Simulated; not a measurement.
# V_S (site 2) in SrAl2S4 (Cccm), charge +2, part 2 of 2

How does the lattice of SrAl2S4 (Cccm) respond to V_S (site 2) at charge +2, and which states lie at the filling edge? The model is a cell of 56 host atoms with 1 S taken out.

Plane-wave PAW DFT, PBEsol; relaxation and single points of a defect supercell at fixed charge in a uniform background.

So far: The structure; Geometry, PBEsol.

## (3) Levels and charges at this geometry

Level of this step: plane-wave PAW DFT, PBEsol; single point of a charged defect supercell on the structure relaxed with PBEsol.

Defect states can disperse in a cell of this size, so the energy is taken again at a 2×2×2 shifted mesh, on the relaxed structure. This run also reports how far each state near the gap is spread.

The sampling is now a 2×2×2 shifted mesh.

qp2.point/input.yaml reads:

```yaml
crystal:
  checkpoint: "../qp2.relax_smeared.run"
  host: checkpoint
total_charge: 2
basis:
  ecutwfc: 420
  xc_grid: 2
hamiltonian:
  xc: pbesol
kpoints:
  mp_grid: { grid: [2, 2, 2], shift: [0.5, 0.5, 0.5] }
scf:
  occupations: { method: fermi_dirac, width: 0.01 }
  max_iter: 60
output:
  forces: true
  eigenvalues: true
  charged_corrections:
    epsilon: [5.15, 4.65, 4.64]
    static_epsilon: [9.32, 8.46, 7.92]
    defect_position: [0.419435, 0.419435, 0.830565]
  eigenstates: { localisation: true }
  populations: true
  band_densities: [{ bands: [v1, v1] }, { bands: [c1, c1] }]
  write_density: true
  write_potential: true
  volumetric_format: npy
checkpoint:
  read: "../qp2.relax_smeared.run"
  write: "../qp2.point.run"
  compress: false
  write_wavefunctions: false
  write_every: 100000
```

On the command line:

```bash
$ dft run input.yaml --threads 4 --pin off --max-ram 6594MiB --backend cpu --events-out ev --progress --plain --runs-dir out
```

Numbers of over 12 decimals in the logs are rounded to 6 here.

What it wrote:

```text
[...]
crystal.checkpoint: the structure is that of <dir>, a `relax` run, at its step 11: its result, under pbesol at a charge of 2 e; 55 atoms read, 0 with a starting moment; crystal.structure_sha256 for this input is
[...]
Crystal: 55 atoms, lattice volume = 1277.713 Å³
Basis set: ecut = 420 eV, 24919 PW (Γ), exchange–correlation on 200×162×160 points (8 copies of the dense FFT grid, shifted against one another)
Bands: 211, of which v1, the nominal top of the filled ones, is band 156 counted from 1 (155 counted from 0)
Symmetry: 1 space group operations
[...]
k-points: 4 of 8 (time reversal used)
[...]
SCF iter   6: F=-63853.139255 eV  HF=-63853.139255 eV  |F-HF|=1.32e-7  |Δ(HF+E_count)|=   9.26e-7  Δρ=1.51e-6  dr2=8.06e-8  ethr=3.21e-11  ⟨swp⟩=15.8  Hψ=7329  notcnv=0
SCF 1 converged in 6 iterations: F = -63853.139255 eV  dr2 = 8.06e-8
[...]
SCF converged after 6 iterations
Free energy (F): -63853.139255 eV
[...]
Internal energy: -63853.139255 eV  (E = F + TS)
E sigma→0 (E₀):  -63853.139255 eV
Fermi energy:    5.948013 eV
[...]
--- Forces (eV/Å), atoms counted from 1 ---
  atom   1  Sr    -0.00749830    -0.00330398     0.00838696
  atom   2  Sr    -0.00002401     0.01269123     0.00861256
  [... 3 atoms left out ...]
  atom   6  Sr    -0.00524772     0.00937641    -0.01169835
  [... 1 atom left out ...]
  atom   8  Sr     0.00272625    -0.00892545    -0.00927520
  [... 3 atoms left out ...]
  atom  12  Al     0.03880955    -0.00032015    -0.00534570
  [... 1 atom left out ...]
  atom  14  Al    -0.03764699    -0.00020610    -0.00423768
  [... 11 atoms left out ...]
  atom  26  S     -0.01089721    -0.01225288     0.00509345
  [... 1 atom left out ...]
  atom  28  S     -0.01217896     0.00045943     0.00381646
  [... 1 atom left out ...]
  atom  30  S      0.01128587     0.00020977     0.00305674
  [... 17 atoms left out ...]
  atom  48  S     -0.00153550    -0.00094324     0.00885285
  atom  49  S      0.00512417     0.00450780     0.01560056
  [... 2 atoms left out ...]
  atom  52  S     -0.00382911    -0.00215790     0.01394308
  [... 3 atoms left out ...]
  max |Σ_I F_I| component: 9.38e-5 eV/Å
[...]
F Makov-Payne    = n/a  (the rows are of the electrons' constant alone; dft place-levels tells what screens the charge)
[...]
--- Band table (eV) ---
[...]
[... further k-points left out ...]
--- Löwdin populations: 55 sites ---
  site symbol       q [e]
     0     Sr      8.3105
     1     Sr      8.2985
  [... 3 atoms left out ...]
     5     Sr      8.3038
  [... 1 atom left out ...]
     7     Sr      8.3038
  [... 3 atoms left out ...]
    11     Al      2.4391
  [... 1 atom left out ...]
    13     Al      2.4389
  [... 11 atoms left out ...]
    25      S      6.5725
  [... 1 atom left out ...]
    27      S      6.5200
  [... 1 atom left out ...]
    29      S      6.5200
  [... 17 atoms left out ...]
    47      S      6.4565
    48      S      6.5464
  [... 2 atoms left out ...]
    51      S      6.5464
  [... 3 atoms left out ...]
  spilling = 0.012234 (of n_electrons = 312.000000)
--- Band densities, each state counted as filled ---
  window                                       electrons  max residual (eV)  cut levels
  bands: [v1, v1]                               2.000000             3.5e-9           0
  bands: [c1, c1]                               2.000000             3.5e-4           0
```

It took 64 s on 4 threads of Arm Neoverse V2, shared host; peak memory 4.7 GiB; 4.2 min of CPU time.

Reading the cycles: dr2 is the Hartree energy of the density residual (eV), the measure of convergence; HF is the Harris–Foulkes estimate of the energy, which meets the free energy F at convergence.

Under PBEsol at a 2×2×2 shifted mesh the largest force component on this structure is 0.04 eV/Å.

States next to the filling edge at the first k-point, on the run's own zero (eigenstates.tsv). The participation number counts the atoms that a state is spread over, of 55; bands count from 0.

```
spin  band  energy (eV)  occupation  participation  largest share on  share
both   150        3.877        2.00           28.4               S46   0.06
both   151        3.911        2.00           29.5               S27   0.07
both   152        4.063        2.00           24.2               S45   0.11
both   153        4.136        2.00           31.2               S47   0.07
both   154        4.173        2.00           29.9               S47   0.08
both   155        4.259        2.00           20.7               S47   0.08
both   156        7.619        0.00           15.8              Al12   0.12
both   157        8.062        0.00           28.1              Al12   0.09
both   158        8.137        0.00           31.2              Al14   0.07
both   159        8.249        0.00           31.6              Al12   0.09
both   160        8.349        0.00           34.9              Al18   0.06
```

Under PBEsol at the first k-point of a 2×2×2 shifted mesh, the highest filled state is spread over 21 of 55 atoms, and the lowest empty one, 3.36 eV above it, is spread over 16 of 55 atoms.

Löwdin populations of the atoms near the centre, and their excess over far atoms of the same element, which can also hold differences between inequivalent host sites (the log counts sites from 0):

```
atom  distance from the centre (Å)  electrons  excess
 Sr6                          3.25      8.304  -0.007
 Sr8                          3.25      8.304  -0.007
Al12                          3.40      2.439   0.000
Al14                          3.40      2.439   0.000
 S52                          3.47      6.546   0.000
 S49                          3.47      6.546   0.000
 S48                          3.69      6.456  -0.090
 S28                          3.77      6.520  -0.027
```

Smooth density of the highest filled band in the ac plane at fractional y = 0.417, through the centre, with atoms of Sr and Al and S within 0.45 Å of it.

Values in units of 1e-2 Å⁻³, 13 rows by 16 columns, each cell a mean:
```
0.1 0.4 0.1 0.0 0.0 0.0 0.0 0.0 0.1 0.2 0.3 0.1 0.1 0.6 0.3 0.0
0.1 0.2 0.2 0.0 0.0 0.0 0.0 0.0 0.0 0.1 0.6 0.3 0.1 1.4 1.3 0.4
0.5 0.0 0.0 0.0 0.0 0.0 0.0 0.0 0.0 0.0 0.1 0.2 0.0 0.3 0.7 1.9
0.7 0.1 0.1 0.0 0.0 0.0 0.0 0.0 0.0 0.0 0.0 0.0 0.0 0.0 0.1 0.6
0.1 0.0 0.1 0.0 0.0 0.0 0.0 0.0 0.0 0.0 0.0 0.0 0.0 0.0 0.1 0.0
0.1 0.0 0.0 0.0 0.0 0.0 0.0 0.0 0.0 0.0 0.0 0.0 0.0 0.0 0.1 0.0
0.3 0.3 0.2 0.0 0.1 0.2 0.0 0.0 0.0 0.1 0.0 0.0 0.0 0.0 0.0 0.0
0.1 0.8 1.1 0.2 0.2 2.1 0.8 0.1 0.0 0.1 0.2 0.0 0.0 0.0 0.2 0.1
0.0 0.1 0.5 0.3 0.1 1.4 1.2 1.6 0.2 0.0 0.2 0.1 0.0 0.1 0.2 0.1
0.0 0.0 0.0 0.0 0.0 0.1 0.3 2.1 0.9 0.0 0.0 0.1 0.0 0.0 0.2 0.1
0.0 0.0 0.1 0.0 0.0 0.0 0.0 0.2 0.5 0.1 0.1 0.1 0.0 0.0 0.0 0.0
0.0 0.0 0.0 0.0 0.0 0.0 0.0 0.0 0.0 0.0 0.1 0.1 0.0 0.0 0.0 0.0
0.1 0.0 0.0 0.0 0.0 0.0 0.0 0.0 0.1 0.1 0.0 0.0 0.0 0.0 0.0 0.0
```
Columns run along a (14.7 Å), rows up along c (11.9 Å). Atoms in or near the plane, at fractional coordinates: Sr at (0.88, 0.64), Al at (0.61, 0.12), Al at (0.71, 0.53), Al at (0.13, 0.63), S at (0.90, 0.34), S at (0.92, 0.83), S at (0.41, 0.34).

Smooth density of the lowest empty band in the ac plane at fractional y = 0.417, through the centre, with atoms of Sr and Al and S within 0.45 Å of it.

Ten steps, logarithmic in the rise over the least value, from '0' (0.00 × 1e-2 Å⁻³) to '9' (9.24 × 1e-2 Å⁻³), each cell a mean:
```
12355421111111000000000000000000000000000
00134431111111100000000000000000000000000
00001331000111110000000000000000000000000
00000122100001111000000000000000000000000
00000111110000000011111100000000000000000
00000001110000000001111111000000000000000
00000000000000000000111111000000110000000
00000000000000000000001100001111011011000
00000000000000000000000001234544321111000
00000000000000000000000012346776543111000
00000000000000000000001002456798764201100
00000000000000000000001211456799974200000
00000000000000000000001232257899985111000
00000000000000000000000134325789874144310
00000000000000000000000013432356642256520
22210000000000000000000001232123313675421
66532000000000000000000000011110002587345
88764200000000000000000000000110001355347
89876310000000000000000000000000000012136
78876420000000000000000000000000000000025
57764310100000000000000000000000000100013
24554211111000000000000000000000000000001
12333100121100000000000000000000000000000
12343200122110000000000000000000000000001
```
Columns run along a (14.7 Å), rows up along c (11.9 Å). Atoms in or near the plane, at fractional coordinates: Sr at (0.88, 0.64), Al at (0.61, 0.12), Al at (0.71, 0.53), Al at (0.13, 0.63), S at (0.90, 0.34), S at (0.92, 0.83), S at (0.41, 0.34).

Valence density in the ac plane at fractional y = 0.417, through the centre, with atoms of Sr and Al and S within 0.45 Å of it. It is the smooth field of the valence electrons, not physical close to the nuclei.

Ten steps, logarithmic in the rise over the least value, from '0' (0.0 e/Å³) to '9' (2.7 e/Å³), each cell a mean:
```
34677754321000000000134566543212234444322
23567765421000000000123566654212346676532
22346665431000000000012356664321246787764
42223455432100000000001134554322235776776
64322223321100000000000012233322224577777
65432221111000000000000011122234444457777
65544332110000000000000112222235788654566
44434443211000000000001122332224799985334
33433444321100000000011123344333589998532
33444344432100000000112233344433357998642
34555444332111000001123344333343333566543
45666543322222211101134455543234433333333
34677764322234443211124566654334555543222
23567776422245666542123566665444567776432
22346776532246787765322356665433467877753
32223455432235786677532234555432346775775
53222233322113577777643222333332224677787
64332222111111246777754322222233333456777
55444332110000013456665433322235665434555
44434543211000001234454334433235898753234
33333454421100000012333323444334799986322
33444444432100000001233333444333579997522
34555444332100000001234444443322246787533
45666543221100000001234555433222223455433
```
Columns run along a (14.7 Å), rows up along c (11.9 Å). Atoms in or near the plane, at fractional coordinates: Sr at (0.88, 0.64), Al at (0.61, 0.12), Al at (0.71, 0.53), Al at (0.13, 0.63), S at (0.90, 0.34), S at (0.92, 0.83), S at (0.41, 0.34).

## (4) One more run at this charge

The same structure is run with another model, to see what that does to the forces and levels; the change is named below.

qp2.try1/input.yaml reads:

```yaml
crystal:
  lattice:
    - [0.0, 10.36681651, 10.41477529]
    - [5.9170856, 0.0, 10.41477529]
    - [5.9170856, 10.36681651, 0.0]
  atoms:
    - { symbol: Sr, position: [0.36673086, 0.87645074, 0.1419647] }
    - { symbol: Sr, position: [0.37135586, 0.88170065, 0.61093427] }
[... 3 atom lines left out ...]
    - { symbol: Sr, position: [0.10830057, 0.63653722, 0.88457935] }
[... 1 atom line left out ...]
    - { symbol: Sr, position: [0.63623387, 0.10850426, 0.87146005] }
[... 3 atom lines left out ...]
    - { symbol: Al, position: [0.71064398, 0.38877647, 0.52577809] }
[... 1 atom line left out ...]
    - { symbol: Al, position: [0.38859071, 0.71074573, 0.87556349] }
[... 3 atom lines left out ...]
    - { symbol: Al, position: [0.36185581, 0.12570942, 0.87856995] }
[... 7 atom lines left out ...]
    - { symbol: S, position: [0.3218179, 0.6723571, 0.59666871] }
[... 1 atom line left out ...]
    - { symbol: S, position: [0.826598, 0.18139553, 0.58599154] }
[... 1 atom line left out ...]
    - { symbol: S, position: [0.1812433, 0.82675616, 0.90668988] }
[... 1 atom line left out ...]
    - { symbol: S, position: [0.67225152, 0.32189733, 0.90990335] }
[... 15 atom lines left out ...]
    - { symbol: S, position: [0.59454236, 0.59463624, 0.65582925] }
    - { symbol: S, position: [0.08099364, 0.57171958, 0.16994802] }
[... 2 atom lines left out ...]
    - { symbol: S, position: [0.57160892, 0.08108025, 0.67801979] }
[... 2 atom lines left out ...]
    - { symbol: S, position: [0.91518449, 0.9153237, 0.83507039] }
  host:
    repeats: [1, 1, 1]
    atoms:
      - { symbol: Sr, position: [0.375, 0.875, 0.125] }
      - { symbol: Sr, position: [0.375, 0.875, 0.625] }
      # ... 54 more atoms of the perfect host
total_charge: 2
basis:
  ecutwfc: 420
  xc_grid: 2
hamiltonian:
  xc: pbesol
  dispersion: d4
kpoints:
  mp_grid: { grid: [1, 1, 1] }
scf:
  occupations: { method: fermi_dirac, width: 0.01 }
  mixing: { preconditioner: none }
  max_iter: 60
output:
  forces: true
  eigenvalues: true
  charged_corrections:
    epsilon: [5.15, 4.65, 4.64]
    static_epsilon: [9.32, 8.46, 7.92]
    defect_position: [0.419435, 0.419435, 0.830565]
```

What it wrote:

```text
[...]
Crystal: 55 atoms, lattice volume = 1277.713 Å³
Basis set: ecut = 420 eV, 24919 PW (Γ), exchange–correlation on 200×162×160 points (8 copies of the dense FFT grid, shifted against one another)
Bands: 211, of which v1, the nominal top of the filled ones, is band 156 counted from 1 (155 counted from 0)
Symmetry: 1 space group operations
[...]
k-points: 1
[...]
SCF iter   1: F=—  HF=-63861.784494 eV  |F-HF|=—  |Δ(HF+E_count)|=         —  Δρ=3.84e-3  dr2=5.16e-1  ethr=1.77e-3  ⟨swp⟩=9.0  Hψ=1130  notcnv=0  defer=30
[...]
SCF iter   3: F=—  HF=-63861.593247 eV  |F-HF|=—  |Δ(HF+E_count)|=   1.28e-2  Δρ=6.97e-4  dr2=1.92e-2  ethr=2.94e-5  ⟨swp⟩=4.0  Hψ=325  notcnv=0  defer=17
automatic band count: iteration 3 solves 180 bands in place of 211: the levels show a gap, and the empty bands left out lie too high to hold charge; the band table lists the bands solved (type scf.n_extra_bands for more)
SCF iter   4: F=—  HF=-63861.592278 eV  |F-HF|=—  |Δ(HF+E_count)|=   9.69e-4  Δρ=3.28e-4  dr2=1.84e-3  ethr=6.16e-6  ⟨swp⟩=3.0  Hψ=268  notcnv=0  defer=17
[...]
SCF iter  10: F=-63861.594964 eV  HF=-63861.594964 eV  |F-HF|=1.76e-8  |Δ(HF+E_count)|=   5.61e-7  Δρ=1.44e-6  dr2=7.11e-8  ethr=3.21e-11  ⟨swp⟩=15.0  Hψ=933  notcnv=0
SCF 1 converged in 10 iterations: F = -63861.594964 eV  dr2 = 7.11e-8
[...]
SCF converged after 10 iterations
Free energy (F): -63861.594964 eV
[...]
Internal energy: -63861.594964 eV  (E = F + TS)
E sigma→0 (E₀):  -63861.594964 eV
Fermi energy:    5.933202 eV
[...]
--- Forces (eV/Å), atoms counted from 1 ---
  atom   1  Sr     0.00445855     0.00258224     0.00662961
  atom   2  Sr    -0.00022785    -0.00235992     0.00884492
  [... 3 atoms left out ...]
  atom   6  Sr     0.00088272     0.00197919    -0.00561285
  [... 1 atom left out ...]
  atom   8  Sr    -0.00339000    -0.00139785    -0.00318004
  [... 3 atoms left out ...]
  atom  12  Al     0.01633434    -0.00167284     0.01552089
  [... 1 atom left out ...]
  atom  14  Al    -0.01515098     0.00107259     0.01662078
  [... 11 atoms left out ...]
  atom  26  S     -0.00587956    -0.00302580     0.00155689
  [... 1 atom left out ...]
  atom  28  S     -0.00471826     0.00349468     0.00408408
  [... 1 atom left out ...]
  atom  30  S      0.00369759    -0.00253719     0.00310708
  [... 17 atoms left out ...]
  atom  48  S     -0.00170943    -0.00092248    -0.00268224
  atom  49  S      0.00486276     0.00202364     0.00323125
  [... 2 atoms left out ...]
  atom  52  S     -0.00407456     0.00026120     0.00159560
  [... 3 atoms left out ...]
  max |Σ_I F_I| component: 2.04e-5 eV/Å
[...]
--- Band table (eV) ---
[...]
```

It took 8.6 s on 4 threads; peak memory 1.2 GiB.

The change under test: scf.mixing.preconditioner = "none" and hamiltonian.dispersion = "d4". Keys that steer the run, such as step limits, occupations and the start, can differ too, as the input shows.

With another functional, other potentials or another cell content the total energies don't compare. The largest force component is 0.017 eV/Å.

From the caveats of place-levels on the PBEsol run of this state at a 2×2×2 shifted mesh, each cut to its opening words:

- charge +2: how wide its charge is, is not read beside other atoms or cores, and a band state would take no correction
- charge +2: its alignment with the host at atomic sites is doubtful: the mean over the far sites moves by -0.2038 eV from their farther parts to their nearer, more than [...]

## (5) What came out

```json
{
 "charge": "+2",
 "total moment": "none, the run has no spin polarisation",
 "energy gained in the first finished relaxation of this state as set up": "3.18 eV, from the randomly displaced start",
 "largest displacement from the ideal sites": "1.16 Å",
 "atoms nearest to the centre": "Sr 3.25, Sr 3.25, Al 3.40, Al 3.40, S 3.47, S 3.47 Å",
 "correction by place-levels, image charge and alignment (PBEsol)": "0.41 eV",
 "highest filled state at the first k-point": "spread over 21 of 55 atoms",
 "lowest empty state at the first k-point": "3.36 eV above it, spread over 16 of 55 atoms"
}
```

At charge +2 the cell relaxes by 3.18 eV from its start (a figure that depends in part on that start) in its first finished relaxation; after the last one (PBEsol) atoms stand up to 1.16 Å from the ideal sites; at the first k-point the highest filled state is spread over 21 of 55 atoms and the lowest empty one lies 3.36 eV above it. place-levels (PBEsol) holds charge +2 at 0 μB, and puts (+2/+1) at 1.45 eV (no change of the lowest state) above the valence top, with a gap of 3.80 eV. The energy fell by 3.177 eV from the randomly displaced start; against the sites as typed, Al12 ends farthest off, by 1.16 Å, once the mean shift is taken out. Fixed occupations did not converge here, and a width of 0.01 eV did. Limits: PBEsol makes the gap too small and tends to spread out bound carriers.

[Logs are printed without paths, hosts, clocks, repeated set-up lines and the standing remarks that a program may print on its own settings, such as how far it seeks lower states.]

[Hosts, paths, dates, database ids (printed as entryN), source tags and the programs' standing remarks are cut or masked in the printed files.]

[A defect's name tells the site on which it was built; relaxed atoms can leave that site.]

[For some hosts the program warned that the k-mesh of the response run may be too coarse for force constants and the static dielectric constant; such warnings are not shown here.]
